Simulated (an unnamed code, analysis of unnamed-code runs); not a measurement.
# Moving an added electron between Cr sites in CrPO4 (Cmcm), part 3 of 3

Aim: the energy barrier that a trapped electron meets when it moves from one Cr atom to another one nearby in CrPO4 (Cmcm). The model is a cell of 96 host atoms.

unnamed code; plane-wave PAW DFT, PBEsol+U; relaxation of all atoms of a supercell at fixed charge in a uniform background; PAW set soft_1.

So far. Step 3 (The electron on the first site): The largest changes of the moments are -0.58 μB on Cr14, -0.09 μB on Cr13 and -0.04 μB on Cr6. The largest part sits on the chosen site. Step 4 (The electron on the second site): The largest changes of the moments are -0.58 μB on Cr13, -0.09 μB on Cr14 and -0.04 μB on Cr6. The largest part sits on the chosen site.

**5. Points on the line between the two structures**

Level of this step: plane-wave PAW DFT, PBEsol+U; single point of a supercell at fixed charge in a uniform background; PAW set soft_1 (unnamed code).

All atoms move on the straight line between the two relaxed structures, 1.77 amu^1/2 Å long in mass-weighted terms. Each point starts from the state of the point before, once from either end, so that both localised states can be followed; the midpoint is also started with the carrier shared.

Contents of A.x0500/input.yaml:

```yaml
crystal:
  lattice:
    - [-5.17847984, 7.79716018, 6.16009111]
    - [5.17847984, -7.79716015, 6.16009108]
    - [5.17847984, 7.79716015, -6.16009108]
  atoms:
    - { symbol: Cr, position: [0.000507, 0.000488, 0.000542], spin: 3.0 }
    - { symbol: Cr, position: [0.000508, 0.500488, 0.500542], spin: 3.0 }
[... 18 atom lines left out ...]
    - { symbol: P, position: [0.556866, 0.381106, 0.176283] }
[... 5 atom lines left out ...]
    - { symbol: P, position: [0.444149, 0.119871, 0.324801] }
[... 7 atom lines left out ...]
    - { symbol: O, position: [0.382369, -0.002514, 0.143005] }
[... 23 atom lines left out ...]
    - { symbol: O, position: [0.382368, 0.239885, 0.385405] }
[... 9 atom lines left out ...]
    - { symbol: O, position: [0.600158, 0.224883, 0.375797] }
[... 13 atom lines left out ...]
    - { symbol: O, position: [0.400858, 0.276093, 0.125286] }
[... 12 atom lines left out ...]
    - { symbol: O, position: [0.899244, 0.522246, 0.377521] }
total_charge: -1
basis:
  ecutwfc: 420
  xc_grid: 2
hamiltonian:
  xc: pbesol
  hubbard:
    sites: [{ species: Cr, l: d, u_eff: 4.5 }]
    projectors: ortho-atomic
  pseudopotentials: { kind: paw, paw: { folder: soft_1 }, xc_functional: pbe }
kpoints:
  mp_grid: { grid: [1, 1, 1] }
magnetization:
  spin_polarized: true
  initial_magnetization: -1
  spin_locking: { lock_magnetization: hard }
scf:
  occupations: { method: fermi_dirac, width: 0.01 }
  max_iter: 120
  lower_state_search: "off"
output:
  forces: true
  eigenvalues: true
  eigenstates: { localisation: true }
  write_density: true
  write_potential: true
  volumetric_format: npy
checkpoint:
  read: "../A.x0375.run"
  write: "../A.x0500.run"
  compress: false
  write_wavefunctions: true
  write_every: 100000
```

Command:

```bash
> dft run input.yaml --threads 4 --pin off --max-ram 17899MiB --backend cpu --events-out ev --progress --plain --runs-dir out
```

Numbers of over 12 decimals in the logs are rounded to 6 here.

Output:

```text
[...]
Warning: the atoms were moved onto the symmetric positions of the space group found under crystal.symmetry.tolerance 1.0e-5 (fractional; [...]
Warning: checkpoint.read: the run can stay near the saved state's solution: 88 site(s) moved relative to the saved geometry (max |Δs| = 2.088e-3 fractional); [...]
[...]
Crystal: 96 atoms, lattice volume = 994.915 Å³
Basis set: ecut = 420 eV, 19443 PW (Γ), exchange–correlation on 150×150×150 points (8 copies of the dense FFT grid, shifted against one another)
Bands: 441, of which v1, the nominal top of the filled ones, is band 345 counted from 1 (344 counted from 0)
Symmetry: 4 space group operations
[...]
k-points: 1
[...]
Starting moments: Σ|m| = 49 μB on 16 of 96 sites; this step starts from the density that it was given
[...]
iter 1 solved again at ethr=5.15e-5 eV; its pass at ethr=3.10e-3 eV (dr2=3.55e-1 eV) is discarded
[...]
SCF iter  12: F=-101315.279701 eV  HF=-101315.279701 eV  |F-HF|=2.84e-9  |Δ(HF+E_count)|=   1.30e-8  Δρ=7.11e-7 (↑5.01e-7 ↓7.11e-7)  dr2=7.73e-9  dr2_m=1.10e-9  M=-1.000 μB ∫|m|=52.531 μB  ethr=1.45e-11  ⟨swp⟩=13.5  Hψ=7207  notcnv=0
SCF 1 converged in 12 iterations: F = -101315.279701 eV  dr2 = 7.73e-9
[...]
SCF converged after 12 iterations
[...]
Magnetization: -1.0000 μB (344.0000 up, 345.0000 down)
Absolute magnetization: 52.6873 μB (∫|ρ↑−ρ↓|, with the PAW one-centre terms)
[...]
Per-site moments (μB) at R_I (Å): [(2.435648, 0.799039), (2.435648, 0.799039), (2.442155, 0.803021), [... 93 left out ...]
Free energy (F): -101315.279701 eV
[...]
Internal energy: -101315.279701 eV  (E = F + TS)
E sigma→0 (E₀):  -101315.279701 eV
Fermi energy:    9.178736 (↑ 8.433651, ↓ 9.178737) eV
[...]
--- Forces (eV/Å), atoms counted from 1 ---
  atom   1  Cr     0.00000000     0.00000000     0.00000000
  atom   2  Cr     0.00000000     0.00000000     0.00000000
  [... 10 atoms left out ...]
  atom  13  Cr     0.00000000    -0.00000000     0.00000000
  atom  14  Cr     0.00000000     0.00000000     0.00000000
  [... 6 atoms left out ...]
  atom  21  P     -0.00001705    -0.02604155     0.02578097
  [... 5 atoms left out ...]
  atom  27  P     -0.00001705     0.02604155    -0.02578097
  [... 7 atoms left out ...]
  atom  35  O     -0.05895619    -0.01368570     0.05855027
  [... 9 atoms left out ...]
  atom  45  O      0.05884671     0.01372074    -0.05847667
  [... 7 atoms left out ...]
  atom  53  O     -0.05895619     0.01368570    -0.05855027
  [... 5 atoms left out ...]
  atom  59  O      0.05884671    -0.01372074     0.05847667
  [... 9 atoms left out ...]
  atom  69  O      0.00002849    -0.00526529     0.00543862
  [... 13 atoms left out ...]
  atom  83  O      0.00002849     0.00526529    -0.00543862
  [... 13 atoms left out ...]
  max |Σ_I F_I| component: 2.26e-17 eV/Å
--- Band table (eV) ---
[...]
Occupation matrices written to <dir>
```

It took 56 s on 4 threads of Arm Neoverse V1, shared host; peak memory 2.6 GiB.

In the SCF lines HF is the Harris–Foulkes energy and dr2 the Hartree energy of the density residual, in eV; the loop may stop once dr2 is under the threshold and the program's other checks hold. Hψ counts applications of the Hamiltonian.

From eigenstates.tsv, first k-point; energies on the run's zero. The participation number counts the atoms that a state is spread over, of 96; bands count from 0.

```
spin  band  energy (eV)  occupation  participation  largest share on  share
down   339        7.002        1.00           15.2              Cr13   0.16
down   340        7.030        1.00            9.4              Cr13   0.17
down   341        7.228        1.00           30.7               O69   0.07
down   342        7.233        1.00           22.6               O71   0.08
down   343        7.431        1.00           18.3              Cr13   0.09
down   344        8.969        1.00            4.2              Cr13   0.34
down   345        9.389        0.00            7.7              Cr11   0.18
down   346        9.503        0.00            4.1               Cr9   0.35
down   347        9.514        0.00            4.4              Cr13   0.33
down   348        9.570        0.00            7.4              Cr11   0.18
down   349        9.855        0.00           10.2              Cr11   0.15
  up   338        6.888        1.00           29.1               O79   0.06
  up   339        6.897        1.00           15.8               O77   0.11
  up   340        6.980        1.00           25.7               O69   0.06
  up   341        7.221        1.00           25.1               O73   0.07
  up   342        7.233        1.00           38.9               O75   0.05
  up   343        7.393        1.00           22.4               O77   0.08
  up   344        9.474        0.00            7.6               Cr5   0.18
  up   345        9.575        0.00            7.9               Cr3   0.18
  up   346        9.647        0.00            7.4               Cr1   0.19
  up   347        9.753        0.00            7.7               Cr3   0.18
  up   348        9.947        0.00           15.8               Cr3   0.11
```

Under PBEsol+U (4.5 eV) at the zone centre alone, the highest filled state is spin down, spread over 4 of 96 atoms, and the lowest empty one, 0.42 eV above it, is spin down, spread over 8 of 96 atoms.

Spin density in the ac plane at fractional y = 0.250, through the centre, with atoms of Cr and O within 0.45 Å of it.

Ten even steps from '0' (-3.6 e/Å³) to '9' (3.4 e/Å³), each cell a mean:
```
55555543134555555555555786555555
55555554455555555555555555555555
55555555555555555555555555555555
55555555555555555555555555555555
55555555555555555555555555555555
55555555555555555555555555555555
55555555555555555555555555555555
55555555555555555555555555555555
55555555555555555555555555555555
55555555555555555555555545555555
55555556655555555555555434555555
55555568975555555555544103455555
55555557865555555555554213455555
55555555555555555555555445555555
55555555555555555555555555555555
55555555555555555555555555555555
55555555555555555555555555555555
55555555555555555555555555555555
55555555555555555555555555555555
55555555555555555555555555555555
55555555555555555555555555555555
55555555455555555555555555555555
55555544345555555555555565555555
55555441024555555555555897555555
```
Columns run along a (11.2 Å), rows up along c (11.2 Å). Atoms in or near the plane, at fractional coordinates: Cr at (0.25, 0.50), Cr at (0.75, 0.00), Cr at (0.25, 0.00), Cr at (0.75, 0.50), O at (0.14, 0.14), O at (0.64, 0.64), O at (0.36, 0.86), O at (0.86, 0.36), O at (0.11, 0.61), O at (0.62, 0.12), O at (0.38, 0.39), O at (0.89, 0.89), O at (0.11, 0.88), O at (0.60, 0.38) and more.

Valence density in the ac plane at fractional y = 0.250, through the centre, with atoms of Cr and O within 0.45 Å of it. It is the smooth field of the valence electrons, not physical close to the nuclei.

Ten steps, logarithmic in the rise over the least value, from '_' (0 e/Å³) to '@' (18 e/Å³), each cell a mean:
```
....::::----++%%%%##--....______________..::++%%@@##--::--::::..
::::==****==--====----==--::..______..--====--====----++****==::
::--++####++--....--++####++::______::++##**==::....--**%%##++--
..::==++++--..__..--**####++::____..--**####==::____::==**++==::
__....::::..______::==++++--..______::--====--..______..::::..__
__________________..::::::..________..::::::..__________________
______..__________..::----::________..::----::..________________
....--==--::______::==**++--..______::++****==..____..::----::..
::--**####==::....--**####++::____..--**%%##++::....--**##**==::
::==**####==::::::--++**++--..______::++**++--::::::==**##**==::
..::==++==----**##++--::::..__________..::::--****++--==++==::..
____......::**@@@@%%==....______________..::**@@@@%%==::....____
________..::++%%@@##--::--::........::::::--++%%@@##--....______
____..--====--====----++****==::::--==****==--====----==--::..__
__..--++##**==::....==**%%##==::::--**####++::....--++####++::__
__..--**##**==::__..::++**++--::..::==++++--..__..--**####++::__
____::--====::..______..::....______..::....______::==++==--..__
____..::::::..____________________________________..::::::..____
____..::----::..__________________________________..::----::____
____::++****==::____..::----::......::----::..____::==**++==..__
__..--**%%##++::....::++##**==::::--++####++::....--**####++::__
____::==**++--::::::--**####==::::--**####++::::::--==**++--..__
______..::::--**##++--======--....::==++++----****++--::::..____
________..::**@@@@%%++::......______....::::++@@@@%%==....______
```
Columns run along a (11.2 Å), rows up along c (11.2 Å). Atoms in or near the plane, at fractional coordinates: Cr at (0.25, 0.50), Cr at (0.75, 0.00), Cr at (0.25, 0.00), Cr at (0.75, 0.50), O at (0.14, 0.14), O at (0.64, 0.64), O at (0.36, 0.86), O at (0.86, 0.36), O at (0.11, 0.61), O at (0.62, 0.12), O at (0.38, 0.39), O at (0.89, 0.89), O at (0.11, 0.88), O at (0.60, 0.38) and more.

Electrostatic potential energy in the ac plane at fractional y = 0.250, through the centre, with atoms of Cr and O within 0.45 Å of it. With pseudopotentials it is smooth inside the atoms' cores, unlike the true potential.

Ten even steps from '_' (-32 eV) to '@' (14 eV), each cell a mean:
```
%%%%@@%%%%**::......==%%@@@@@@@@@@@@@@@@%%##::......==##%%%%@@%%
####**::::++**====++##**##@@@@@@@@@@@@%%******==--++##++::::++##
####--____--%%%%%%%%--__..++@@@@@@@@@@--__..++%%%%%%##::____--##
%%%%**--==##@@@@@@%%::____==@@@@@@@@%%::__..++@@@@@@@@++::--**%%
@@@@@@@@@@@@@@@@@@%%**====##@@@@@@@@@@##++**%%@@@@@@@@@@@@@@@@@@
@@@@@@@@@@@@@@@@@@%%######%%@@@@@@@@%%%%####%%%%@@@@@@@@@@@@@@@@
@@@@@@@@@@@@@@@@@@%%######%%@@@@@@@@%%%%####%%@@@@@@@@@@@@@@@@@@
%%%%%%####@@@@@@@@@@++::--##@@@@@@@@%%==..::**@@@@@@@@@@##%%@@%%
####::__..++@@@@@@%%::____==@@@@@@@@##..____==@@@@@@%%--__::**##
##**..____++%%######==::--%%@@@@@@@@@@++::--########**..__..++##
%%%%**++++##==::..::**%%@@@@@@@@@@@@@@@@%%##==::::--****++**%%%%
@@@@@@@@%%**....::..--##@@@@@@@@@@@@@@@@%%**....::..--%%@@@@@@@@
@@@@@@@@%%**::......==##%%%%@@@@%%@@@@%%%%**::......==%%@@@@@@@@
@@@@@@%%******====++##--..::**%%%%%%++::::****==--++##**##@@@@@@
@@@@%%--__..++%%%%%%##..____==######::____==%%%%%%##--__..++@@@@
@@@@%%::__..**@@@@@@%%++--==##%%%%%%**--==%%@@@@@@%%::____==@@@@
@@@@@@##++**%%@@@@@@@@@@@@@@@@@@@@@@@@@@@@@@@@@@@@%%**--==##@@@@
@@@@%%%%####%%%%@@@@@@@@@@@@@@@@@@@@@@@@@@@@@@@@@@%%######%%@@@@
@@@@%%%%####%%@@@@@@@@@@@@@@@@@@@@@@@@@@@@@@@@@@@@%%######%%@@@@
@@@@%%==..::**@@@@@@@@@@%%%%@@@@%%%%%%####@@@@@@@@%%**::--##@@@@
@@@@##..____==%%@@@@%%==....**%%%%##==....++@@@@@@%%::____==@@@@
@@@@@@++::--**##**####::____++######::____--%%######++::--##@@@@
@@@@@@@@%%##==::..::++**++**%%%%%%%%##++++**++::..::++%%@@@@@@@@
@@@@@@@@%%**::..::..--##@@@@@@@@@@@@@@@@%%**::..::..--##@@@@@@@@
```
Columns run along a (11.2 Å; values clipped at the 3rd and 97th percentile), rows up along c (11.2 Å). Atoms in or near the plane, at fractional coordinates: Cr at (0.25, 0.50), Cr at (0.75, 0.00), Cr at (0.25, 0.00), Cr at (0.75, 0.50), O at (0.14, 0.14), O at (0.64, 0.64), O at (0.36, 0.86), O at (0.86, 0.36), O at (0.11, 0.61), O at (0.62, 0.12), O at (0.38, 0.39), O at (0.89, 0.89), O at (0.11, 0.88), O at (0.60, 0.38) and more.

Free energies from the first end:

```
started from  fraction  energy (eV)  moment change on Cr14 (μB)  on Cr13 (μB)
  first site         0        0.000                       -0.58         -0.09
  first site     0.125        0.005                       -0.54         -0.14
  first site      0.25        0.016                       -0.48         -0.21
  first site     0.375        0.024                       -0.42         -0.29
  first site       0.5        0.027                       -0.36         -0.36
  first site     0.625        0.024                       -0.29         -0.42
 second site     0.875        0.005                       -0.14         -0.54
 second site      0.75        0.016                       -0.21         -0.48
 second site     0.625        0.024                       -0.29         -0.42
 second site       0.5        0.027                       -0.36         -0.36
 second site     0.375        0.024                       -0.42         -0.29
      shared       0.5        0.027                       -0.36         -0.36
 second site         1        0.000                       -0.09         -0.58
```

**6. What came out**

* distance of the two sites without the carrier: 5.18 Å

In words: The highest point of the line lies 0.03 eV above the first end, but there the electron is shared along a chain of sites and their images, so this is no barrier of a single pair, which may be higher, and the image-charge term need not cancel. The second site lies about half a repeat away: the first meets it and its image at 5.18 and 5.18 Å, so the cell models a chain, and nothing is concluded on the coupling of a single pair. A shorter hop, 3.08 Å to Cr3 (opposite spin), was not computed. No run compares the localised electron with one spread in the band, so its binding is unknown. The magnetic order was assumed and need not be the ground state. The total moment is locked, so a carrier of the other spin direction was not tried. The program's search for lower electronic states was switched off in all runs, so that each state is followed; none is shown to be the lowest at its structure. No image-charge correction is applied; it nearly cancels along the line while the charge stays localised. Keep in mind: sampling at the zone centre alone can move energies of charged and open-shell states by tenths of an eV or more in cells of this size; gap and trapping depend on the U chosen (Cr d 4.5 eV).

[Logs are printed without paths, hosts, clocks, repeated set-up lines and the standing remarks that a program may print on its own settings, such as how far it seeks lower states.]

[Hosts, paths, dates, database ids (printed as entryN), source tags and the programs' standing remarks are cut or masked in the printed files.]
